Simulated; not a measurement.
**In: optical spectrum from first principles**

What colour and refractive index does In have at this level of theory?

Main program and level: unnamed code; DFT, LDA, plane-wave PAW, default files, scalar-relativistic, independent-particle optical response without local fields.

### 1. Set-up

Symmetry: I4/mmm, No. 139, tetragonal system. Conventional cell: a = 3.251 Å, b = 3.251 Å, c = 4.947 Å, α = 90.00°, β = 90.00°, γ = 90.00°. Nearest to In lie 12 In at 3.25 to 3.38 Å.

### 2. Ground state and bands

The self-consistent density comes first; it also tells whether there is a gap, which decides the occupations and the need for a Drude term.

This step: DFT, LDA, plane-wave PAW, default files, scalar-relativistic, ground state.

input.yaml

```yaml
crystal:
  lattice:
    - [-1.62547, 1.62547, 2.4737]
    - [1.62547, -1.62547, 2.4737]
    - [1.62547, 1.62547, -2.4737]
  atoms:
    - { symbol: In, position: [0.0, 0.0, 0.0] }
kpoints:
  mp_grid: { grid: [10, 10, 10] }
  band_path:
    path:
      - [[0.0, 0.0, 0.0], [0.0, 0.0, 0.5], [-0.21589066, 0.21589066, 0.5], [-0.35794533, 0.35794533, 0.35794533], [0.0, 0.0, 0.0], [0.5, 0.5, -0.5], [0.35794533, 0.64205467, -0.35794533], [0.0, 0.5, 0.0], [0.25, 0.25, 0.25], [0.5, 0.5, -0.21589066], [0.5, 0.5, -0.5]]
      - [[0.0, 0.0, 0.5], [0.25, 0.25, 0.25]]
    npoints: 4
scf:
  occupations: { method: fermi_dirac, width: 0.05 }
  n_extra_bands: 6
hamiltonian:
  xc: lda
  pseudopotentials: { kind: paw }
output:
  forces: true
  stress: true
  populations: true
  write_bands: true
```

Launch:

```
$ dft run input.yaml --threads 4 --pin off --max-ram 8192MiB --backend cpu --events-out ev --progress --plain --runs-dir out
```

Numbers of over 12 decimals in the logs are rounded to 6 here.

The log of the run:

```text
scf.n_extra_bands = 6 over 7 filled bands (N_el = 13.0): the run solves 13 bands
Engine: dft, x86_64-unknown-linux-gnu
Pseudopotentials: kind: paw
Pseudopotential: In, paw, valence charge 13, recommended cutoff 420 eV (normal), In.paw
Functional definition: SPW92
  exchange = slater_x
  correlation = pw_c
Crystal: 1 atoms, lattice volume = 26.144 Å³
Basis set: ecut = 420 eV, 533 PW (Γ)
Bands: 13, of which v1, the nominal top of the filled ones, is band 7 counted from 1 (6 counted from 0)
Symmetry: 16 space group operations
Space group: I4/mmm (ITA 139), of the structure as read, at distance tolerance 3.0e-5 Å
k-points: 102 of 1000
Non-local potential: In, projectors of the file, l = 0: 2, l = 1: 2, l = 2: 2, l = 3: 2
PAW form: soft (Blöchl's): semilocal exchange-correlation on the pseudo side does not see the compensation charge
PAW frozen core: In, regenerated for the run's functional, and the local potential with it (the file was generated under x = pbe(κ = 0.804, μ = 0.219515), c = pbe(β = 0.066725))
PAW one-centre angular grid: In, 590 points (default); XC on 64 Gauss nodes
Initial density: superposition of atomic densities (neutral atoms: chi_scale 0, normalization atom), corrected by the library's trained network
Initial wavefunctions: pseudopotential atomic-orbital guess
Functional: x = slater, c = lda
SCF iter   1: F=—  HF=-5457.160255 eV  |F-HF|=—  |Δ(HF+E_count)|=         —  Δρ=7.14e-3  dr2=7.62e-3  ethr=1.77e-3  ⟨swp⟩=5.5  Hψ=7706  notcnv=0  defer=36
preconditioner: auto → none  [metal: Δε(μ)=0.119 eV  Ē_g=22.420 eV  σ=0.050 eV  W_gap=0.42  n_scr=8 (ndim 8)  ℏωp=26.2 eV  f_vac=0.000  D(μ)=0.42/eV (n_scr^D=0)  sad-step TF]
SCF iter   2: F=—  HF=-5457.156782 eV  |F-HF|=—  |Δ(HF+E_count)|=   3.47e-3  Δρ=2.96e-3  dr2=1.29e-3  ethr=5.86e-5  ⟨swp⟩=2.7  Hψ=2843  notcnv=0  defer=123
SCF iter   3: F=—  HF=-5457.156319 eV  |F-HF|=—  |Δ(HF+E_count)|=   4.64e-4  Δρ=2.57e-4  dr2=1.12e-5  ethr=9.93e-6  ⟨swp⟩=2.0  Hψ=1667  notcnv=0  defer=123
SCF iter   4: F=—  HF=-5457.156317 eV  |F-HF|=—  |Δ(HF+E_count)|=   1.80e-6  Δρ=1.37e-4  dr2=3.85e-6  ethr=8.61e-8  ⟨swp⟩=2.0  Hψ=1813  notcnv=0  defer=123
SCF iter   5: F=—  HF=-5457.156315 eV  |F-HF|=—  |Δ(HF+E_count)|=   1.84e-6  Δρ=3.47e-5  dr2=2.68e-7  ethr=2.96e-8  ⟨swp⟩=2.6  Hψ=1881  notcnv=0  defer=123
SCF iter   6: F=-5457.156315 eV  HF=-5457.156315 eV  |F-HF|=1.48e-9  |Δ(HF+E_count)|=   1.47e-7  Δρ=2.27e-6  dr2=1.24e-9  ethr=7.69e-10  ⟨swp⟩=8.0  Hψ=6238  notcnv=0
SCF 1 converged in 6 iterations: F = -5457.156315 eV  dr2 = 1.24e-9
  greatest PAW one-centre occupation: 0.982 electrons in one spin orbital (limit 2), on the In atom at site 0 (counted from 0), in its partial waves of l = 2
NSCF: frozen V_eff on 46 k-points
SCF converged after 6 iterations
Free energy (F): -5457.156315 eV
Harris-Foulkes:  -5457.156315 eV  (|F-HF|=1.48e-9)
Internal energy: -5457.152921 eV  (E = F + TS)
E sigma→0 (E₀):  -5457.154618 eV
Entropy (-TS):   -0.003394 eV (-3.394 meV/atom)
Fermi energy:    9.841686 eV
--- Per-component energies (eV) ---
  E_band       = -27.167173
  E_kinetic    = 242.008996
  E_local      = -1077.971715  (includes V_loc(G=0)·N_el)
  E_nonlocal   = 369.169834
  E_hartree    = 420.103841
  E_xc         = -214.116388
  E_vxc        = -101.652482  (∫ρ·V_xc dr)
  E_paw        = -4012.664903  (= ΣΔE_a)
  E_vpaw       = -298.930942  (= ΣTr[D̂ρ^β])
  E_aug_tail   = 0.000025  (compensation charges beyond the density's cutoff)
  E_ewald      = -1183.967147
  E_core_change = 0.284536  (= ΣΔE_core)
  E_smearing   = -0.003394  (= −TS)
  E_closure    = -0.000000  (closes the sum)
  Σ components = -5457.156315   (vs F -5457.156315, Δ=0.00e0)
--- Forces (eV/Å), atoms counted from 1 ---
  atom   1  In    -0.00000000     0.00000000     0.00000000
  max |Σ_I F_I| component: 2.79e-30 eV/Å
--- Stress (GPa, compression-positive) ---
       -1.756166      -0.000000      -0.000000
       -0.000000      -1.756166       0.000000
       -0.000000       0.000000      -4.342480
  P = ⅓ Tr σ = -2.6183 GPa (-26.183 kbar)
--- Band table (eV; the first three rows and the last of 102) ---
  k-point 0: bands = [... 3 lower, -4.5218, -4.4098, 0.3167, 20.3186, 20.3186, 20.4702, 21.5928, 23.9196, ... 2 higher]
  k-point 1: bands = [... 3 lower, -4.5121, -4.4269, 0.6232, 18.7934, 18.9796, 19.3392, 20.4905, 24.8709, ... 2 higher]
  k-point 2: bands = [... 3 lower, -4.5073, -4.4299, 1.5527, 16.6369, 16.8972, 17.5031, 19.1270, 20.8062, ... 2 higher]
  k-point 101: bands = [... 3 lower, -4.2780, -4.2780, 6.8728, 7.2389, 14.5775, 14.5775, 18.1538, 18.2196, ... 2 higher]
--- Löwdin populations: 1 site ---
  site symbol       q [e]
     0     In     12.9823
  spilling = 0.001358 (of n_electrons = 13.000000)
```

The job ended after 2.2 s (4 threads of Intel Xeon at 2.50GHz (Skylake/Cascade Lake), shared host; peak memory 0.34 GiB).

In the SCF lines HF is the Harris–Foulkes energy and dr2 the Hartree energy of the density residual, in eV; the loop may stop once dr2 is under the threshold and the program's other checks hold. Hψ counts applications of the Hamiltonian.

Numbers from this step:

```
free energy         : -5457.1563 eV
Fermi energy        : 9.842 eV
electrons           : 13
symmetry operations : 16
pressure            : -2.618 GPa
volume              : 26.14 Å³
gap on the path     : 0 eV
```

There are states at the Fermi level within the smearing, so the occupations stay smeared and the carriers get a Drude term. The cell is left with a pressure of -2.6 GPa, as it stands unrelaxed at this level.

The electronic bands at the labelled points (eV, zero at the Fermi level; # counts the bands kept):

| point | #1 | #2 | #3 | #4 | #5 | #6 |
| --- | --- | --- | --- | --- | --- | --- |
| Γ | -9.53 | 10.48 | 10.48 | 10.63 | 11.75 | 14.08 |
| halfway | -7.59 | 5.85 | 6.15 | 6.45 | 8.74 | 9.40 |
| X | -1.89 | -1.71 | 3.53 | 3.96 | 7.15 | 7.53 |
| halfway | -1.63 | -1.45 | 2.28 | 2.36 | 9.29 | 9.60 |
| Y | -1.75 | -0.19 | 0.20 | 1.43 | 13.03 | 13.19 |
| halfway | -2.33 | -0.80 | -0.18 | 3.57 | 12.07 | 15.84 |
| S | -2.57 | -1.14 | -0.43 | 6.15 | 9.10 | 15.91 |
| halfway | -7.52 | 3.34 | 4.15 | 10.63 | 12.56 | 13.59 |
| Γ | -9.53 | 10.48 | 10.48 | 10.63 | 11.75 | 14.08 |
| halfway | -7.85 | 5.17 | 6.67 | 6.67 | 9.37 | 9.48 |
| Z | -2.97 | -2.60 | 4.74 | 4.74 | 8.31 | 8.38 |
| halfway | -2.78 | -2.23 | 2.27 | 5.10 | 8.53 | 11.31 |
| S1 | -2.57 | -1.14 | -0.43 | 6.15 | 9.10 | 15.91 |
| halfway | -3.84 | -2.60 | 3.45 | 7.69 | 10.04 | 15.56 |
| N | -4.33 | -3.29 | 7.50 | 9.10 | 11.27 | 11.56 |
| halfway | -3.50 | -2.22 | 4.23 | 5.36 | 9.82 | 12.10 |
| P | -1.33 | 0.00 | 0.00 | 1.83 | 12.47 | 13.27 |
| halfway | -1.89 | -0.96 | 0.33 | 4.65 | 7.82 | 12.69 |
| Y1 | -1.75 | -0.19 | 0.20 | 1.43 | 13.03 | 13.19 |
| halfway | -2.58 | -1.86 | 2.42 | 2.77 | 11.47 | 11.56 |
| Z | -2.97 | -2.60 | 4.74 | 4.74 | 8.31 | 8.38 |
| jump to X | -1.89 | -1.71 | 3.53 | 3.96 | 7.15 | 7.53 |
| halfway | -1.54 | -1.39 | 2.03 | 2.69 | 9.38 | 9.58 |
| P | -1.33 | 0.00 | 0.00 | 1.83 | 12.47 | 13.27 |

The electronic bands as a text plot (rows in eV, shown from -8.0 to 8.0 only; labels by their first letter):

```
    7.7 |     ****          **              * *       *       *
    7.0 |       *           **    **      **   *
    6.3 |   **         *
    5.7 |   **                           *   *  **
    5.0 |             *           *******                    *
    4.3 |     **          **                    **    *
    3.7 |       **   *    **           *    *               * *
    3.0 |        *                                * ** *   *  **
    2.3 |     **  *                     *                  *   **
    1.7 |          **                             **    ***
    1.0 |          *    **          **   ***             **     *
    0.3 |           *   **                         ******
   -0.3 |           ****                                *
   -1.0 |          * ***                          * **** **     *
   -1.7 |       *****                    ***       ******  *  ***
   -2.3 |            ***              ****  *   ***      *****
   -3.0 |                             *** ** ***            **
   -3.7 |                                   *   **
   -4.3 |                                    ***
   -5.0 |     **        **
   -5.7 |                           **
   -6.3 |
   -7.0 |
   -7.7 |   **            **      **
         Γ      X   Y  S       Γ      Z  S    N    P    Y   Z|X P
```

### 3. Spectrum

The spectrum is a sum over vertical transitions between filled and empty bands at the fixed density, so many empty bands are needed.

This step: DFT, LDA, plane-wave PAW, default files, scalar-relativistic, independent-particle optical response without local fields.

input.yaml, the sections that differ from step 2:

```yaml
kpoints:
  mp_grid: { grid: [14, 14, 14] }
scf:
  occupations: { method: fermi_dirac, width: 0.05 }
output:
  optics:
    e_range: [0, 14]
    de: 0.05
    sigma: 0.1
    drude_damping: 0.05
    nscf_kmesh: { grid: [18, 18, 18] }
    bands: { spectra_wanted_up_to: 14 }
# crystal, hamiltonian: as in step 2
```

The log of the run:

```text
[...]
Crystal: 1 atoms, lattice volume = 26.144 Å³
Basis set: ecut = 420 eV, 533 PW (Γ)
Bands: 11, of which v1, the nominal top of the filled ones, is band 7 counted from 1 (6 counted from 0)
Symmetry: 16 space group operations
[...]
k-points: 244 of 2744
[...]
SCF iter   1: F=—  HF=-5457.157137 eV  |F-HF|=—  |Δ(HF+E_count)|=         —  Δρ=7.09e-3  dr2=7.54e-3  ethr=1.77e-3  ⟨swp⟩=5.5  Hψ=16300  notcnv=0
[...]
SCF iter   7: F=-5457.153148 eV  HF=-5457.153148 eV  |F-HF|=2.73e-12  |Δ(HF+E_count)|=  4.59e-10  Δρ=9.01e-8  dr2=1.38e-12  ethr=1.00e-12  ⟨swp⟩=3.2  Hψ=9821  notcnv=0
SCF 1 converged in 7 iterations: F = -5457.153148 eV  dr2 = 1.38e-12
[...]
NSCF: frozen V_eff on 480 k-points
output.optics: what the bands over the 19 summed would add to eps1, eps2 and the energy-loss function is held between a lower and an upper bound (10 Lanczos steps). eps1, eps2 and their loss function (loss_summed_bands) are given on every row as the summed bands alone make them. Along an axis, on a row where the two bounds hold the loss function to about 1 % of the greater of itself and 0.5 % of |1/eps|, its cell (loss_completed) is given, with the completed eps1 and eps2 that it is formed of (a cell that is left empty reads nan in the table and null in the record). The two bounds hold it so along every axis on all 280 rows up to 14.000 eV. [rest of the remark cut]
SCF converged after 7 iterations
Free energy (F): -5457.153148 eV
[...]
Internal energy: -5457.149651 eV  (E = F + TS)
E sigma→0 (E₀):  -5457.151400 eV
Entropy (-TS):   -0.003497 eV (-3.497 meV/atom)
Fermi energy:    9.921417 eV
[...]
--- Band table (eV; the first three rows and the last of 244) ---
  k-point 0: bands = [... 3 lower, -4.5208, -4.4144, 0.3161, 20.3160, 20.3160, 20.4734, 21.5926, 23.9159]
  k-point 1: bands = [... 3 lower, -4.5151, -4.4237, 0.4722, 19.4022, 19.5784, 19.7639, 20.9134, 24.9868]
  k-point 2: bands = [... 3 lower, -4.5114, -4.4405, 0.9436, 17.8410, 18.0619, 18.6061, 19.8683, 23.0681]
  k-point 243: bands = [... 3 lower, -4.2785, -4.2785, 6.8711, 7.2403, 14.5768, 14.5768, 18.1546, 18.2176]
```

Run time: 37 s. Hardware: 4 threads; peak memory 1.2 GiB.

Read-outs, printed or worked out from the files:

```
main peak of the optical conductivity above 1 eV, first axis : 1.564 eV
centre of weight of the strongest loss peak in the window    : 10.69 eV
Drude plasma energy, first axis                              : 10.21 eV
bands summed                                                 : 19
spectra valid up to                                          : 26.17 eV
program's estimate of the k-sum error in Im epsilon          : 0.5 %
electrons in the f-sum                                       : 8.185
```

The Im ε has structure finer than the step of the table below, so its rows give means over 0.5 eV, whole bins alone (the curve runs from 0.3 to 14 eV). Peaks (eV: height): E ∥ x or y 1.50: 38.2; E ∥ z 1.50: 33.4.

Table of Im ε by photon energy; means over each step:

| photon energy (eV) | E ∥ x or y | E ∥ z |
| --- | --- | --- |
| 1.0 | 33.7 | 34.0 |
| 1.5 | 33.9 | 29.9 |
| 2.0 | 14.4 | 13.3 |
| 2.5 | 8.74 | 9.03 |
| 3.0 | 4.78 | 4.75 |
| 3.5 | 2.99 | 2.99 |
| 4.0 | 1.96 | 2.05 |
| 4.5 | 1.35 | 1.45 |
| 5.0 | 0.970 | 1.04 |
| 5.5 | 0.712 | 0.752 |
| 6.0 | 0.537 | 0.564 |
| 6.5 | 0.407 | 0.431 |
| 7.0 | 0.308 | 0.328 |
| 7.5 | 0.244 | 0.251 |
| 8.0 | 0.204 | 0.198 |
| 8.5 | 0.167 | 0.158 |
| 9.0 | 0.143 | 0.128 |
| 9.5 | 0.114 | 0.105 |
| 10.0 | 0.0934 | 0.0885 |
| 10.5 | 0.0775 | 0.0785 |
| 11.0 | 0.0658 | 0.0662 |
| 11.5 | 0.0576 | 0.0578 |
| 12.0 | 0.0511 | 0.0528 |
| 12.5 | 0.0467 | 0.0513 |
| 13.0 | 0.0442 | 0.0525 |
| 13.5 | 0.0415 | 0.0538 |

Table of Re ε by photon energy:

| photon energy (eV) | E ∥ x or y | E ∥ z |
| --- | --- | --- |
| 0.5 | -394 | -365 |
| 1.0 | -96.4 | -103 |
| 1.5 | -45.3 | -47.2 |
| 2.0 | -36.9 | -35.2 |
| 2.5 | -24.8 | -24.5 |
| 3.0 | -17.5 | -17.3 |
| 3.5 | -12.7 | -12.5 |
| 4.0 | -9.53 | -9.35 |
| 4.5 | -7.28 | -7.21 |
| 5.0 | -5.65 | -5.63 |
| 5.5 | -4.43 | -4.43 |
| 6.0 | -3.50 | -3.49 |
| 6.5 | -2.76 | -2.76 |
| 7.0 | -2.17 | -2.18 |
| 7.5 | -1.68 | -1.70 |
| 8.0 | -1.29 | -1.30 |
| 8.5 | -0.960 | -0.967 |
| 9.0 | -0.692 | -0.686 |
| 9.5 | -0.454 | -0.445 |
| 10.0 | -0.246 | -0.234 |
| 10.5 | -0.0622 | -0.0532 |
| 11.0 | 0.102 | 0.107 |
| 11.5 | 0.251 | 0.257 |
| 12.0 | 0.387 | 0.393 |
| 12.5 | 0.518 | 0.524 |
| 13.0 | 0.648 | 0.651 |
| 13.5 | 0.790 | 0.783 |
| 14.0 | 1.02 | 0.997 |

The reflectivity at normal incidence by photon energy; read off at these points:

| photon energy (eV) | E ∥ x or y (%) | E ∥ z (%) |
| --- | --- | --- |
| 0.5 | 97.6 | 97.1 |
| 1.0 | 94.1 | 94.8 |
| 1.5 | 83.9 | 85.5 |
| 2.0 | 90.1 | 90.1 |
| 2.5 | 88.2 | 87.6 |
| 3.0 | 89.1 | 89.0 |
| 3.5 | 88.9 | 88.7 |
| 4.0 | 89.0 | 88.2 |
| 4.5 | 88.9 | 87.9 |
| 5.0 | 88.7 | 87.9 |
| 5.5 | 88.5 | 87.9 |
| 6.0 | 88.2 | 87.6 |
| 6.5 | 87.9 | 87.3 |
| 7.0 | 87.8 | 87.1 |
| 7.5 | 87.1 | 86.8 |
| 8.0 | 85.6 | 86.1 |
| 8.5 | 84.3 | 85.1 |
| 9.0 | 81.8 | 83.4 |
| 9.5 | 79.5 | 80.7 |
| 10.0 | 74.5 | 75.0 |
| 10.5 | 60.3 | 58.3 |
| 11.0 | 25.3 | 24.6 |
| 11.5 | 11.0 | 10.6 |
| 12.0 | 5.45 | 5.28 |
| 12.5 | 2.68 | 2.59 |
| 13.0 | 1.19 | 1.17 |
| 13.5 | 0.360 | 0.395 |
| 14.0 | 0.0216 | 0.0223 |

The loss function −Im 1/ε at q → 0 has structure finer than the step of the table below, so its rows give means over 0.5 eV, whole bins alone (the curve runs from 0.3 to 14 eV). Peaks (eV: height): E ∥ x or y 10.70: 13.8; E ∥ z 10.65: 13.3.

The loss function −Im 1/ε at q → 0 by energy loss; means over each step:

| energy loss (eV) | E ∥ x or y | E ∥ z |
| --- | --- | --- |
| 1.0 | 0.00350 | 0.00300 |
| 1.5 | 0.00957 | 0.00879 |
| 2.0 | 0.00898 | 0.00927 |
| 2.5 | 0.0126 | 0.0134 |
| 3.0 | 0.0143 | 0.0145 |
| 3.5 | 0.0173 | 0.0180 |
| 4.0 | 0.0206 | 0.0222 |
| 4.5 | 0.0245 | 0.0268 |
| 5.0 | 0.0294 | 0.0316 |
| 5.5 | 0.0353 | 0.0371 |
| 6.0 | 0.0428 | 0.0451 |
| 6.5 | 0.0521 | 0.0550 |
| 7.0 | 0.0638 | 0.0674 |
| 7.5 | 0.0851 | 0.0853 |
| 8.0 | 0.120 | 0.115 |
| 8.5 | 0.179 | 0.166 |
| 9.0 | 0.293 | 0.267 |
| 9.5 | 0.541 | 0.523 |
| 10.0 | 1.50 | 1.59 |
| 10.5 | 8.31 | 8.70 |
| 11.0 | 5.53 | 5.12 |
| 11.5 | 0.952 | 0.903 |
| 12.0 | 0.348 | 0.348 |
| 12.5 | 0.176 | 0.188 |
| 13.0 | 0.106 | 0.124 |
| 13.5 | 0.0668 | 0.0876 |

Table of refractive index n and extinction k by photon energy:

| photon energy (eV) | n, E ∥ x or y | k, E ∥ x or y | n, E ∥ z | k, E ∥ z |
| --- | --- | --- | --- | --- |
| 1 | 1.57 | 9.94 | 1.44 | 10.3 |
| 2 | 1.04 | 6.16 | 0.992 | 6.02 |
| 3 | 0.554 | 4.22 | 0.552 | 4.20 |
| 4 | 0.313 | 3.10 | 0.331 | 3.08 |
| 5 | 0.202 | 2.39 | 0.217 | 2.38 |
| 6 | 0.143 | 1.88 | 0.150 | 1.87 |
| 7 | 0.104 | 1.48 | 0.110 | 1.48 |
| 8 | 0.0894 | 1.14 | 0.0863 | 1.14 |
| 9 | 0.0854 | 0.836 | 0.0767 | 0.832 |
| 10 | 0.0924 | 0.504 | 0.0893 | 0.492 |
| 11 | 0.334 | 0.0982 | 0.341 | 0.0969 |
| 12 | 0.623 | 0.0409 | 0.628 | 0.0417 |
| 13 | 0.805 | 0.0274 | 0.807 | 0.0324 |
| 14 | 1.01 | 0.0272 | 0.999 | 0.0298 |

Optical constants at common wavelengths, from n + ik = √ε:

| wavelength (nm) | n xy | k xy | R (%) xy | 1/α xy | n z | k z | R (%) z | 1/α z |
| --- | --- | --- | --- | --- | --- | --- | --- | --- |
| 1064 | 1.75 | 8.375 | 91.0 | 10 nm | 1.56 | 8.620 | 92.3 | 9.8 nm |
| 800 | 2.61 | 7.332 | 84.4 | 8.7 nm | 2.28 | 7.276 | 85.7 | 8.7 nm |
| 633 | 1.09 | 6.329 | 90.2 | 8.0 nm | 1.02 | 6.182 | 90.3 | 8.1 nm |
| 450 | 0.68 | 4.609 | 88.8 | 7.8 nm | 0.68 | 4.588 | 88.6 | 7.8 nm |
| 308 | 0.31 | 3.081 | 89.0 | 8.0 nm | 0.33 | 3.055 | 88.2 | 8.0 nm |
| 248 | 0.20 | 2.386 | 88.7 | 8.3 nm | 0.22 | 2.384 | 87.9 | 8.3 nm |
| 193 | 0.12 | 1.697 | 88.0 | 9.0 nm | 0.13 | 1.698 | 87.3 | 9.0 nm |

In reflection the computed colour is near white: x = 0.314, y = 0.328, luminous reflectivity 88 %.

### 4. Outcome

```
gap on the path                                                       : 0 eV
main peak of the optical conductivity above 1 eV, first axis          : 1.56 eV
Drude plasma energy, first axis                                       : 10.2 eV
centre of weight of the strongest loss peak in the window, first axis : 10.7 eV
```

What this shows: At this level (LDA, independent particles) In is a metal with a Drude plasma energy of 10.3 eV; it reflects 88 % at 550 nm for E ∥ x. Along x the bare Drude plasma energy is 10.2 eV; Re ε first rises through zero at 10.68 eV. The strongest loss structure up to 14 eV has its centre of weight at 10.7 eV; a free-electron gas of the 8.2 electrons in the f-sum would put its plasmon at 20.8 eV. In reflection the computed colour is near white: x = 0.314, y = 0.328, luminous reflectivity 88 %. In the base run ε includes the program's bounded estimate of what the bands above those summed add. The carriers' damping of 0.05 eV is typed, not computed; at 0.8 eV the carriers give 24 % of Im ε along the first axis; the rest comes from the sum over bands, which at low energy also holds close bands and the noise of the mesh. Spin-orbit coupling is left out although heavy atoms are present. The Fermi-Dirac width of 0.05 eV acts as an electron temperature of 580 K in the carriers' term.

[Logs are printed without paths, hosts, clocks, repeated set-up lines and the standing remarks that a program may print on its own settings, such as how far it seeks lower states.]

[Hosts, paths, dates, database ids (printed as entryN), source tags and the programs' standing remarks are cut or masked in the printed files.]
